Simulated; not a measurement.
## Y_Ga (−1) in a 72-atom cell of GaN (P6_3mc)

One charge state (−1) of a substitutional impurity in GaN (P6_3mc), run in a cell of 72 host atoms with 1 Ga taken out and 1 Y put in.

Program: an electronic-structure code. Level of theory: plane-wave PAW DFT, r2SCAN; relaxation and single points of a defect supercell at fixed charge in a uniform background. Results are calculated unless marked as measured.

## (1) The starting structure

The cell holds 72 atoms: 35 Ga, 36 N and 1 Y. Its edges and angles: a = 9.550 Å, b = 9.550 Å, c = 10.368 Å, α = 90.0°, β = 90.0°, γ = 120.0°. It derives from GaN (space group P6_3mc). Nearest the centre at fractional (0.444, 0.556, 0.500): Y34 at 0.00 Å, N11 at 1.95 Å, N43 at 1.95 Å, N35 at 1.95 Å, N40 at 1.95 Å, Ga9 at 3.18 Å, Ga13 at 3.18 Å, Ga41 at 3.18 Å. The cell carries charge −1.

Coordinates:

```xyz
72
Lattice="9.5498 0.0000 0.0000 -4.7749 8.2704 0.0000 0.0000 0.0000 10.3677" Properties=species:S:1:pos:R:3 pbc="T T T"
Ga    1.5916    0.9189    2.5873
Ga    0.0000    1.8379    5.1792
N     1.5916    0.9189    4.5405
N     0.0000    1.8379    1.9486
Ga    1.5916    0.9189    7.7711
Ga    0.0000    1.8379   10.3630
N     1.5916    0.9189    9.7243
N     0.0000    1.8379    7.1324
Ga    0.0000    3.6757    2.5873
Ga   -1.5916    4.5947    5.1792
N     0.0000    3.6757    4.5405
N    -1.5916    4.5947    1.9486
Ga    0.0000    3.6757    7.7711
Ga   -1.5916    4.5947   10.3630
N     0.0000    3.6757    9.7243
N    -1.5916    4.5947    7.1324
Ga   -1.5916    6.4325    2.5873
Ga   -3.1833    7.3515    5.1792
N    -1.5916    6.4325    4.5405
N    -3.1833    7.3515    1.9486
Ga   -1.5916    6.4325    7.7711
Ga   -3.1833    7.3515   10.3630
N    -1.5916    6.4325    9.7243
N    -3.1833    7.3515    7.1324
Ga    4.7749    0.9189    2.5873
Ga    3.1833    1.8379    5.1792
N     4.7749    0.9189    4.5405
N     3.1833    1.8379    1.9486
Ga    4.7749    0.9189    7.7711
Ga    3.1833    1.8379   10.3630
N     4.7749    0.9189    9.7243
N     3.1833    1.8379    7.1324
Ga    3.1833    3.6757    2.5873
Y     1.5916    4.5947    5.1792
N     3.1833    3.6757    4.5405
N     1.5916    4.5947    1.9486
Ga    3.1833    3.6757    7.7711
Ga    1.5916    4.5947   10.3630
N     3.1833    3.6757    9.7243
N     1.5916    4.5947    7.1324
Ga    1.5916    6.4325    2.5873
Ga    0.0000    7.3515    5.1792
N     1.5916    6.4325    4.5405
N     0.0000    7.3515    1.9486
Ga    1.5916    6.4325    7.7711
Ga    0.0000    7.3515   10.3630
N     1.5916    6.4325    9.7243
N     0.0000    7.3515    7.1324
Ga    7.9582    0.9189    2.5873
Ga    6.3665    1.8379    5.1792
N     7.9582    0.9189    4.5405
N     6.3665    1.8379    1.9486
Ga    7.9582    0.9189    7.7711
Ga    6.3665    1.8379   10.3630
N     7.9582    0.9189    9.7243
N     6.3665    1.8379    7.1324
Ga    6.3665    3.6757    2.5873
Ga    4.7749    4.5947    5.1792
N     6.3665    3.6757    4.5405
N     4.7749    4.5947    1.9486
Ga    6.3665    3.6757    7.7711
Ga    4.7749    4.5947   10.3630
N     6.3665    3.6757    9.7243
N     4.7749    4.5947    7.1324
Ga    4.7749    6.4325    2.5873
Ga    3.1833    7.3515    5.1792
N     4.7749    6.4325    4.5405
N     3.1833    7.3515    1.9486
Ga    4.7749    6.4325    7.7711
Ga    3.1833    7.3515   10.3630
N     4.7749    6.4325    9.7243
N     3.1833    7.3515    7.1324
```

Screening for the image-charge correction: ε∞ = (5.83, 5.83, 6.02), ε0 = (10.10, 10.10, 11.19), computed on the host (DFPT, PBEsol, on the r2SCAN cell), and a cell off the functional's own equilibrium shifts the ionic part.

The cell's shortest repeat is 9.5 Å.

Spin is on, and the cell's moment is fixed at 1 μB.

## (2) Relaxation, r2SCAN

Random displacements of about 0.05 Å break the site symmetry at the start, so that the relaxation can reach a distorted minimum if there is one. Forces are taken at one point at (¼, ¼, ¼). The cell holds 1 electron more than the neutral one, with a uniform background that keeps it neutral on the whole. The electron count is odd, so at least one spin is unpaired; this run locks the moment at 1 μB.

qm1_M1.relax/input.yaml reads:

```yaml
crystal:
  lattice:
    - [3.18327254, 0.0, 0.0]
    - [-1.59163627, 2.75679489, 0.0]
    - [0.0, 0.0, 5.18383161]
  atoms:
    - { symbol: Ga, position: [0.66666667, 0.33333333, 0.49910624] }
    - { symbol: Ga, position: [0.33333333, 0.66666667, 0.99910624] }
    - { symbol: "N", position: [0.66666667, 0.33333333, 0.87589376] }
    - { symbol: "N", position: [0.33333333, 0.66666667, 0.37589376] }
  supercell: [3, 3, 2]
  defects: [{ substitution: { at: 33, symbol: "Y" } }]
total_charge: -1
basis:
  ecutwfc: 500
  xc_grid: 2
hamiltonian:
  xc: r2scan
  pseudopotentials: { kind: paw, paw: { folder: soft_1 } }
kpoints:
  mp_grid: { grid: [1, 1, 1], shift: [0.25, 0.25, 0.25] }
magnetization:
  spin_polarized: true
  initial_magnetization: 1
  spin_locking: { lock_magnetization: hard }
scf:
  occupations: { method: fixed }
  max_iter: 100
output:
  forces: true
  charged_corrections: { epsilon: [5.83, 5.83, 6.02], static_epsilon: [10.1, 10.1, 11.19] }
relax:
  f_tol: 0.02
  max_steps: 80
  random_displacement: { amplitude: 0.05, seed: 984 }
checkpoint:
  write: "../qm1_M1.relax.run"
  compress: false
  write_wavefunctions: true
  write_every: 100000
```

The run is started by

```bash
$ dft run input.yaml --threads 8 --pin off --max-ram 15073MiB --backend cpu --events-out ev --progress --plain --runs-dir out
```

Numbers of over 12 decimals in the logs are rounded to 6 here.

What it wrote:

```text
[... repeated set-up lines and file paths are left out, and long positions are rounded to six places ...]
Warning: This run holds its total moment fixed (magnetization.spin_locking.lock_magnetization: hard) and mixes its density by anderson or broyden (scf.mixing.algorithm, typed or taken by auto). [...]
Engine: dft, aarch64-unknown-linux-gnu
Pseudopotentials: kind: paw
Pseudopotential: Ga, paw, valence charge 13, recommended cutoff 500 eV (meta_gga), soft_1/Ga.paw
Pseudopotential: N, paw, valence charge 5, recommended cutoff 500 eV (meta_gga), soft_1/N.paw
Pseudopotential: Y, paw, valence charge 11, recommended cutoff 500 eV (meta_gga), soft_1/Y.paw
Functional definition: r2SCAN
  parameter k0 = 0.174
  parameter k1 = 0.065
  parameter a1 = 4.9479
  exchange = r2scan_x(k0 = k0, k1 = k1, a1 = a1)
  correlation = r2scan_c
Crystal: 72 atoms, lattice volume = 818.845 Å³
Basis set: ecut = 500 eV, 20899 PW (Γ), exchange–correlation on 144×144×160 points (8 copies of the dense FFT grid, shifted against one another)
Bands: 396, of which v1, the nominal top of the filled ones, is band 324 counted from 1 (323 counted from 0)
Symmetry: 1 space group operations
k-points: 1
Non-local potential: Ga, projectors of the file, l = 0: 2, l = 1: 2, l = 2: 3, l = 3: 1
Non-local potential: N, projectors of the file, l = 0: 2, l = 1: 2, l = 2: 1
Non-local potential: Y, projectors of the file, l = 0: 3, l = 1: 2, l = 2: 2, l = 3: 1
PAW form: soft (Blöchl's): semilocal exchange-correlation on the pseudo side does not see the compensation charge
PAW frozen core: Ga, regenerated for the run's functional (the file was generated under x = pbe(κ = 0.804, μ = 0.219515), c = pbe(β = 0.066725))
PAW frozen core: N, regenerated for the run's functional (the file was generated under x = pbe(κ = 0.804, μ = 0.219515), c = pbe(β = 0.066725))
PAW frozen core: Y, regenerated for the run's functional (the file was generated under x = pbe(κ = 0.804, μ = 0.219515), c = pbe(β = 0.066725))
PAW one-centre angular grid: Ga, 590 points (default); XC on 160 Gauss nodes
PAW one-centre angular grid: N, 302 points (default); XC on 160 Gauss nodes
PAW one-centre angular grid: Y, 590 points (default); XC on 160 Gauss nodes
Initial density: superposition of atomic densities (chi_scale 0.1, normalization cell, long waves kept (reshape's long-wave potential 0.15 eV rms))
Starting moments: Σ|m| = 1 μB on 72 of 72 sites
Initial wavefunctions: pseudopotential atomic-orbital guess
Functional: x = r2scan, c = r2scan; τ floored in thin density (d = 2e-4 eV/Å³)
SCF iter   1: F=—  HF=-150423.436925 eV  |F-HF|=—  |Δ(HF+E_count)|=         —  Δρ=5.71e-2 (↑5.56e-2 ↓5.71e-2)  dr2=9.89e1  dr2_τ=2.81e0  dr2_m=2.15e-2  M=1.000 μB ∫|m|=1.028 μB  β_m=1.20  ethr=3.10e-3  ⟨swp⟩=5.0  Hψ=2119  notcnv=0  defer=138
preconditioner: auto → Resta (q_TF=auto, 2.623 Å⁻¹)  ε∞=4.5  [insulator: Δε(μ)=0.675 eV  Ē_g=17.617 eV  n_scr=236 (ndim 8)  ℏωp=33.0 eV  f_vac=0.000  ε∞_Penn≈4.5]
spin=Collinear: Resta preconditioning applied to the charge; magnetization (m = ρ↑ − ρ↓) channel mixes plain (no charge-response kernel on spin).
SCF iter   2: F=—  HF=-150407.617262 eV  |F-HF|=—  |Δ(HF+E_count)|=    1.58e1  Δρ=3.61e-2 (↑3.61e-2 ↓3.57e-2)  dr2=3.67e1  dr2_τ=1.36e-1  dr2_m=9.53e-4  M=1.000 μB ∫|m|=1.094 μB  β_m=1.20  ethr=3.10e-3  ⟨swp⟩=2.0  Hψ=1510  notcnv=0  defer=136  κ⁻¹=1.0e0(r=1)
SCF iter   3: F=—  HF=-150404.093838 eV  |F-HF|=—  |Δ(HF+E_count)|=    3.52e0  Δρ=1.67e-2 (↑1.63e-2 ↓1.67e-2)  dr2=5.42e0  dr2_τ=3.27e-2  dr2_m=1.22e-3  M=1.000 μB ∫|m|=1.123 μB  β_m=1.20  ethr=3.10e-3  ⟨swp⟩=3.0  Hψ=2192  notcnv=0  defer=136  κ⁻¹=7.9e-2(r=2)
SCF iter   4: F=—  HF=-150404.108978 eV  |F-HF|=—  |Δ(HF+E_count)|=   1.51e-2  Δρ=9.58e-3 (↑9.58e-3 ↓9.42e-3)  dr2=1.67e0  dr2_τ=1.66e-2  dr2_m=2.63e-4  M=1.000 μB ∫|m|=1.116 μB  β_m=1.20  ethr=8.37e-4  ⟨swp⟩=2.0  Hψ=760  notcnv=0  defer=140  κ⁻¹=1.0e-2(r=3)
SCF iter   5: F=—  HF=-150404.064137 eV  |F-HF|=—  |Δ(HF+E_count)|=   4.48e-2  Δρ=2.04e-3 (↑2.04e-3 ↓1.86e-3)  dr2=1.29e-1  dr2_τ=6.58e-4  dr2_m=4.51e-4  M=1.000 μB ∫|m|=1.111 μB  β_m=1.20  ethr=2.58e-4  ⟨swp⟩=3.0  Hψ=1313  notcnv=0  defer=141  κ⁻¹=2.7e-4(r=4)
SCF iter   6: F=—  HF=-150404.089271 eV  |F-HF|=—  |Δ(HF+E_count)|=   2.51e-2  Δρ=1.60e-3 (↑1.24e-3 ↓1.60e-3)  dr2=3.89e-2  dr2_τ=3.32e-4  dr2_m=6.40e-4  M=1.000 μB ∫|m|=1.123 μB  β_m=1.20  ethr=2.00e-5  ⟨swp⟩=2.5  Hψ=1480  notcnv=0  defer=141  κ⁻¹=1.8e-4(r=5)
SCF iter   7: F=—  HF=-150404.105485 eV  |F-HF|=—  |Δ(HF+E_count)|=   1.62e-2  Δρ=6.39e-4 (↑6.39e-4 ↓5.87e-4)  dr2=5.97e-3  dr2_τ=4.02e-5  dr2_m=2.31e-5  M=1.000 μB ∫|m|=1.119 μB  β_m=1.20  ethr=6.01e-6  ⟨swp⟩=2.5  Hψ=1308  notcnv=0  defer=141  κ⁻¹=5.0e-5(r=6)
SCF iter   8: F=—  HF=-150404.107693 eV  |F-HF|=—  |Δ(HF+E_count)|=   2.21e-3  Δρ=2.57e-4 (↑2.57e-4 ↓2.57e-4)  dr2=1.65e-3  dr2_τ=9.54e-6  dr2_m=3.50e-6  M=1.000 μB ∫|m|=1.115 μB  β_m=1.20  ethr=9.22e-7  ⟨swp⟩=2.0  Hψ=1309  notcnv=0  defer=141  κ⁻¹=1.3e-5(r=7)
SCF iter   9: F=—  HF=-150404.107657 eV  |F-HF|=—  |Δ(HF+E_count)|=   3.58e-5  Δρ=1.26e-4 (↑1.26e-4 ↓1.15e-4)  dr2=3.28e-4  dr2_τ=1.85e-6  dr2_m=2.24e-6  M=1.000 μB ∫|m|=1.116 μB  β_m=1.20  ethr=2.55e-7  ⟨swp⟩=2.0  Hψ=1305  notcnv=0  defer=141  κ⁻¹=4.3e-6(r=8)
SCF iter  10: F=—  HF=-150404.107722 eV  |F-HF|=—  |Δ(HF+E_count)|=   6.48e-5  Δρ=4.19e-5 (↑4.19e-5 ↓3.88e-5)  dr2=2.60e-5  dr2_τ=3.04e-7  dr2_m=2.77e-7  M=1.000 μB ∫|m|=1.116 μB  β_m=1.20  ethr=5.07e-8  ⟨swp⟩=2.0  Hψ=1305  notcnv=0  defer=141  κ⁻¹=1.2e-6(r=8)
SCF iter  11: F=—  HF=-150404.107751 eV  |F-HF|=—  |Δ(HF+E_count)|=   2.97e-5  Δρ=2.83e-5 (↑2.74e-5 ↓2.83e-5)  dr2=1.04e-5  dr2_τ=9.70e-8  dr2_m=1.62e-8  M=1.000 μB ∫|m|=1.116 μB  β_m=1.20  ethr=1.55e-9  ⟨swp⟩=3.0  Hψ=2092  notcnv=0  κ⁻¹=6.3e-7(r=8)
SCF iter  12: F=—  HF=-150404.107775 eV  |F-HF|=—  |Δ(HF+E_count)|=   2.37e-5  Δρ=1.05e-5 (↑1.05e-5 ↓1.04e-5)  dr2=1.78e-6  dr2_τ=1.61e-8  dr2_m=6.98e-8  M=1.000 μB ∫|m|=1.116 μB  β_m=1.20  ethr=1.55e-9  ⟨swp⟩=3.0  Hψ=2094  notcnv=0  κ⁻¹=2.8e-7(r=8)
SCF iter  13: F=-150404.107775 eV  HF=-150404.107775 eV  |F-HF|=4.24e-7  |Δ(HF+E_count)|=   9.85e-8  Δρ=4.32e-6 (↑4.32e-6 ↓3.82e-6)  dr2=2.92e-7  dr2_τ=2.17e-9  dr2_m=5.66e-9  M=1.000 μB ∫|m|=1.116 μB  ethr=2.76e-10  ⟨swp⟩=3.0  Hψ=1743  notcnv=0
SCF 1 converged in 13 iterations: F = -150404.107775 eV  dr2 = 2.92e-7
  greatest PAW one-centre occupation: 0.997 electrons in one spin orbital (limit 2), on the Y atom at site 33 (counted from 0), in its partial waves of l = 0
relax step   1: F+E_penalty+E_count = -150404.10777547 eV  Δ(F+E_penalty+E_count) = +0.000e0 eV  max|allowed force component| = 7.603e0 eV/Å  Δτ_max = 0.0000 Å  (13 SCF iters, dr2 threshold 1.00e-5 eV, accepted)
[... the SCF cycles and remarks between the steps are left out from here to the last step ...]
relax step   2: F+E_penalty+E_count = -150407.75071769 eV  Δ(F+E_penalty+E_count) = -3.643e0 eV  max|allowed force component| = 1.569e0 eV/Å  Δτ_max = 0.1943 Å  (8 SCF iters, dr2 threshold 1.00e-4 eV, accepted)
relax step   3: F+E_penalty+E_count = -150408.29293457 eV  Δ(F+E_penalty+E_count) = -5.422e-1 eV  max|allowed force component| = 2.017e-1 eV/Å  Δτ_max = 0.0719 Å  (8 SCF iters, dr2 threshold 1.00e-4 eV, accepted)
relax step   4: F+E_penalty+E_count = -150408.30306721 eV  Δ(F+E_penalty+E_count) = -1.013e-2 eV  max|allowed force component| = 1.283e-1 eV/Å  Δτ_max = 0.0252 Å  (8 SCF iters, dr2 threshold 2.54e-6 eV, accepted)
relax step   5: F+E_penalty+E_count = -150408.30515929 eV  Δ(F+E_penalty+E_count) = -2.092e-3 eV  max|allowed force component| = 5.983e-2 eV/Å  Δτ_max = 0.0205 Å  (8 SCF iters, dr2 threshold 1.03e-6 eV, accepted)
relax step   6: F+E_penalty+E_count = -150408.30585852 eV  Δ(F+E_penalty+E_count) = -6.992e-4 eV  max|allowed force component| = 4.565e-3 eV/Å  Δτ_max = 0.0059 Å  (7 SCF iters, dr2 threshold 7.78e-7 eV, accepted)
iter 1 solved again at ethr=4.05e-12 eV; its pass at ethr=3.10e-3 eV (dr2=2.62e-8 eV) is discarded
SCF iter   1: F=—  HF=-150408.305858 eV  |F-HF|=—  |Δ(HF+E_count)|=         —  Δρ=1.38e-6 (↑1.20e-6 ↓1.38e-6)  dr2=2.62e-8  dr2_τ=3.12e-10  dr2_m=1.73e-9  M=1.000 μB ∫|m|=1.113 μB  β_m=1.20  ethr=4.05e-12  ⟨swp⟩=3.0  Hψ=2658  notcnv=0  defer=134
SCF iter   2: F=-150408.305859 eV  HF=-150408.305858 eV  |F-HF|=4.28e-8  |Δ(HF+E_count)|=   4.00e-8  Δρ=9.69e-7 (↑9.69e-7 ↓9.07e-7)  dr2=1.60e-8  dr2_τ=1.57e-10  dr2_m=7.11e-11  M=1.000 μB ∫|m|=1.113 μB  ethr=4.05e-12  ⟨swp⟩=1.0  Hψ=1926  notcnv=0
SCF 7 converged in 2 iterations: F = -150408.305859 eV  dr2 = 1.60e-8
relax step   7: F+E_penalty+E_count = -150408.30585852 eV  Δ(F+E_penalty+E_count) = -5.355e-9 eV  max|allowed force component| = 4.561e-3 eV/Å  Δτ_max = 0.0000 Å  (2 SCF iters, accepted)
NSCF: frozen V_eff on 1 k-points
the band table was solved once a step of the walk had ended and its energy, with any forces and stress, was formed, with the checks that follow a solve (3047 applications of the Hamiltonian). They found nothing against the state; [...]
iter 1 solved again at ethr=2.48e-12 eV; its pass at ethr=3.10e-3 eV (dr2=1.61e-8 eV) is discarded
SCF iter   1: F=—  HF=-150408.305858 eV  |F-HF|=—  |Δ(HF+E_count)|=         —  Δρ=9.70e-7 (↑9.70e-7 ↓9.07e-7)  dr2=1.60e-8  dr2_τ=1.58e-10  dr2_m=7.24e-11  M=1.000 μB ∫|m|=1.113 μB  β_m=1.20  ethr=2.48e-12  ⟨swp⟩=2.0  Hψ=2773  notcnv=0
SCF iter   2: F=-150408.305859 eV  HF=-150408.305858 eV  |F-HF|=2.42e-8  |Δ(HF+E_count)|=   2.16e-8  Δρ=7.49e-7 (↑7.35e-7 ↓7.49e-7)  dr2=1.03e-8  dr2_τ=9.31e-11  dr2_m=3.00e-12  M=1.000 μB ∫|m|=1.113 μB  ethr=2.48e-12  ⟨swp⟩=2.0  Hψ=1447  notcnv=0
SCF 8 converged in 2 iterations: F = -150408.305859 eV  dr2 = 1.03e-8
NSCF: frozen V_eff on 1 k-points
the band table was solved once a step of the walk had ended and its energy, with any forces and stress, was formed, with the checks that follow a solve (2230 applications of the Hamiltonian). They found nothing against the state; [...]
SCF converged after 2 iterations
Stability not checked: this state was not tested for a lower state beside it, because the mixer in use, unlike msr1, does not test its closes by its own steps (another_mixer; see scf.mixing.algorithm and scf.lower_state_search)
Magnetization: 1.0000 μB (324.0000 up, 323.0000 down)
Absolute magnetization: 1.0745 μB (∫|ρ↑−ρ↓|, with the PAW one-centre terms)
Spin contamination: 0.0003 ħ² per cell (⟨S²⟩ above its minimum at these occupations)
Per-site moments (μB) at R_I (Å): [(0.00198328, 0.800636), (0.00225566, 0.788613), (0.017800, 0.803799), [... 69 left out ...]
Free energy (F): -150408.305859 eV
Harris-Foulkes:  -150408.305858 eV  (|F-HF|=2.42e-8)
Internal energy: -150408.305859 eV  (E = F + TS)
E sigma→0 (E₀):  -150408.305859 eV
Fermi energy:    13.465687 (↑ 13.465687, ↓ 9.404655) eV
--- Per-component energies (eV) ---
  E_band       = -495.425565
  E_kinetic    = 8905.248169
  E_local      = -50374.289632  (includes V_loc(G=0)·N_el)
  E_nonlocal   = -1793.101194
  E_hartree    = 31799.838779
  E_xc         = -4310.902253
  E_vxc        = -5247.614245  (∫ρ·V_xc dr)
  E_paw        = -77908.375650  (= ΣΔE_a)
  E_vpaw       = -15871.834220  (= ΣTr[D̂ρ^β])
  E_aug_tail   = 0.000857  (compensation charges beyond the density's cutoff)
  E_vtau       = 286.487219  (kinetic-family band-sum trace: ∫τ·v_τ [+ j·A + Jᵃ·Aᵃ] dr)
  E_ewald      = -56702.649363
  E_core_change = -24.075572  (= ΣΔE_core)
  E_smearing   = -0.000000  (= −TS)
  E_closure    = 0.000000  (closes the sum)
  E_deformation_potential = -18.374004  (in the stress; not in F)
  Σ components = -150408.305859   (vs F -150408.305859, Δ=0.00e0)
--- Forces (eV/Å), atoms counted from 1 ---
  atom   1  Ga     0.00107212    -0.00085596    -0.00071511
  atom   2  Ga     0.00189495    -0.00253743     0.00164216
  [... 6 atoms left out ...]
  atom   9  Ga    -0.00009686     0.00068350    -0.00084739
  [... 1 atom left out ...]
  atom  11  N     -0.00123875     0.00066923    -0.00219654
  [... 1 atom left out ...]
  atom  13  Ga     0.00012689     0.00022219     0.00210951
  [... 19 atoms left out ...]
  atom  33  Ga    -0.00017052     0.00034877    -0.00102536
  atom  34  Y      0.00432134     0.00251565     0.00462099
  atom  35  N     -0.00049858     0.00127391     0.00014453
  [... 4 atoms left out ...]
  atom  40  N      0.00055552     0.00082353    -0.00205694
  atom  41  Ga    -0.00050108    -0.00007866    -0.00032716
  [... 1 atom left out ...]
  atom  43  N     -0.00137134     0.00001514     0.00040929
  [... 1 atom left out ...]
  atom  45  Ga    -0.00001519    -0.00072140     0.00008779
  [... 27 atoms left out ...]
  max |Σ_I F_I| component: 4.15e-3 eV/Å
--- Charged-cell corrections in eV (Makov–Payne, q = -1.000 e, ε = [10.100, 10.100, 11.190]) ---
  F (periodic)     = -150408.305859  (uncorrected; the corrections below are reported, never added to it)
  E_corr1          = +0.209877  (monopole, q²α_M/2ε̄L, of the cell on which ε is isotropic)
  F Makov-Payne    = -150408.095982  (F + E_corr1; no measured alignment; for a localised charge, not one spread in a band: unchecked)
  no potential alignment in this run, which stands beside a crystal: run the host's input off dft write-host-input, and read the two finished runs by dft place-levels (neither reads a slab, a wire or a sheet, whose cell leaves a vacuum)
--- Band table (eV) ---
  k-point 0 ↑: bands = ["-31.6167", "-11.5030", "-11.4977", "-11.4427", [... 388 left out ...] "18.7613", "18.7936", "18.8533", "19.0035"]
  k-point 0 ↓: bands = ["-31.6153", "-11.4999", "-11.4943", "-11.4405", [... 388 left out ...] "18.7990", "18.8352", "18.8948", "19.0428"]
--- Relaxed structure (7 steps of the walk, 7 accepted, 0 SCFs on fresh bases) ---
  F+E_penalty+E_count = -150408.30585852 eV   max|allowed force component| = 4.561e-3 eV/Å
  atoms:
    - { symbol: Ga, position: [0.221714, 0.111092, 0.249467] }
    - { symbol: Ga, position: [0.105893, 0.219371, 0.499325] }
    [... 6 atoms left out ...]
    - { symbol: Ga, position: [0.215831, 0.441858, 0.245492] }
    [... 1 atom left out ...]
    - { symbol: N, position: [0.196402, 0.432599, 0.429654] }
    [... 1 atom left out ...]
    - { symbol: Ga, position: [0.219477, 0.443639, 0.755768] }
    [... 19 atoms left out ...]
    - { symbol: Ga, position: [0.558385, 0.441522, 0.245451] }
    - { symbol: Y, position: [0.443981, 0.554880, 0.497375] }
    - { symbol: N, position: [0.568245, 0.431938, 0.430007] }
    [... 4 atoms left out ...]
    - { symbol: N, position: [0.444125, 0.555825, 0.708650] }
    - { symbol: Ga, position: [0.557957, 0.783788, 0.245602] }
    [... 1 atom left out ...]
    - { symbol: N, position: [0.567286, 0.803168, 0.429836] }
    [... 1 atom left out ...]
    - { symbol: Ga, position: [0.556226, 0.780407, 0.755741] }
    [... 27 atoms left out ...]
```

The job ended after 4.3 min (8 threads of Arm Neoverse V2, shared host; peak memory 5 GiB; 33 min of CPU time).

Relaxation path:

| step | energy less that of the first step (eV) | largest force component (eV/Å) |
| --- | --- | --- |
| 1 | 0.0000 | 7.6028 |
| 2 | -3.6429 | 1.5690 |
| 3 | -4.1852 | 0.2017 |
| 4 | -4.1953 | 0.1283 |
| 5 | -4.1974 | 0.0598 |
| 6 | -4.1981 | 0.0046 |
| 7 | -4.1981 | 0.0046 |

The atoms that moved most (Å, from the sites as typed, ahead of the random displacement, the mean shift of all atoms taken out):

| atom | dx | dy | dz | length |
| --- | --- | --- | --- | --- |
| N35 | 0.187 | -0.106 | -0.083 | 0.230 |
| N11 | -0.184 | -0.101 | -0.087 | 0.227 |
| N43 | -0.003 | 0.207 | -0.085 | 0.224 |
| N40 | 0.001 | 0.000 | 0.214 | 0.214 |
| Ga33 | 0.047 | -0.027 | -0.043 | 0.069 |
| Ga37 | 0.019 | -0.011 | 0.064 | 0.068 |
| Ga13 | -0.017 | -0.009 | 0.064 | 0.066 |
| Ga45 | 0.000 | 0.019 | 0.063 | 0.066 |

The largest force component ends at 0.0046 eV/Å, within the tolerance of 0.02 eV/Å. The energy fell by 4.20 eV, counted from the randomly displaced start.

Neighbours of Y34 at the end:

| atom | distance (Å) |
| --- | --- |
| N35 | 2.161 |
| N11 | 2.165 |
| N43 | 2.170 |
| N40 | 2.190 |
| N36 | 3.154 |
| Ga26 | 3.215 |
| Ga2 | 3.216 |
| Ga33 | 3.220 |
| Ga58 | 3.221 |
| Ga9 | 3.222 |
| Ga10 | 3.224 |
| Ga41 | 3.225 |
| Ga66 | 3.227 |
| Ga42 | 3.228 |
| Ga37 | 3.257 |
| Ga13 | 3.259 |

(Continued in part 2 of 2.)

[Logs are printed without paths, hosts, clocks, repeated set-up lines and the standing remarks that a program may print on its own settings, such as how far it seeks lower states.]

[Hosts, paths, dates, database ids (printed as entryN), source tags and the programs' standing remarks are cut or masked in the printed files.]

[A defect's name tells the site on which it was built; relaxed atoms can leave that site.]

[For some hosts the program warned that the k-mesh of the response run may be too coarse for force constants and the static dielectric constant; such warnings are not shown here.]
